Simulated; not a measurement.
**What do other settings change for amorphous Si (76 atoms)?**

Density of this cell: 2.24 g/cm³. The cell holds 76 atoms: 76 Si. Its edges and angles: a = 11.660 Å, b = 11.660 Å, c = 11.660 Å, α = 90.0°, β = 90.0°, γ = 90.0°. 76 atoms (76 Si) placed at random at 2.24 g/cm³, melted at 2500 K for 10 ps at fixed volume with the modified Tersoff potential (Kumagai, Izumi, Hara and Sakai, Comput. Mater. Sci. 39, 457 (2007)). Quenched from 2500 K to 100 K at 50 K/ps and fixed volume, annealed at 700 K for 50 ps, held 5 ps, then minimised at fixed cell.

Geometry: as built.

Reference run: Kohn-Sham DFT, PBE, PAW (set soft_2), plane waves, cutoff 420 eV, Γ point, fermi-dirac smearing of 0.05 eV.

| Property | Result |
| --- | --- |
| r.m.s. force component | 0.2222 eV/Å |
| pressure | -1.017 GPa |
| spacing of highest filled and lowest empty level | 0.0587 eV |
| SCF cycles | 9 |
| time | 18 s on 4 threads of Arm Neoverse V1, shared host |

Variants, in no order:
A. functional RPBE
B. JTH PAW set (390 eV)
C. k-mesh 2×2×2
D. r2SCAN+rVV10 (500 eV)
E. total_charge = -1

In doubt: the hybrid run may have settled on a false gap or state (in some of the runs), so the values of those runs are not to be relied on; a hybrid run on one k-point (in some of the runs), which bears on gaps, levels and energies.

Q: Order the variants from the smallest to the largest r.m.s. change of the forces.

B, A, E, D, C.

```
                 variant  Δ force, r.m.s. (meV/Å)  share of r.m.s. force (%)
 B. JTH PAW set (390 eV)                     4.66                       2.10
      A. functional RPBE                     9.86                       4.44
    E. total_charge = -1                     33.7                       15.2
D. r2SCAN+rVV10 (500 eV)                     57.2                       25.8
         C. k-mesh 2×2×2                    100.0                       45.0
```

[Logs are printed without paths, hosts, clocks, repeated set-up lines and the standing remarks that a program may print on its own settings, such as how far it seeks lower states.]

[Hosts, paths, dates, database ids (printed as entryN), source tags and the programs' standing remarks are cut or masked in the printed files.]
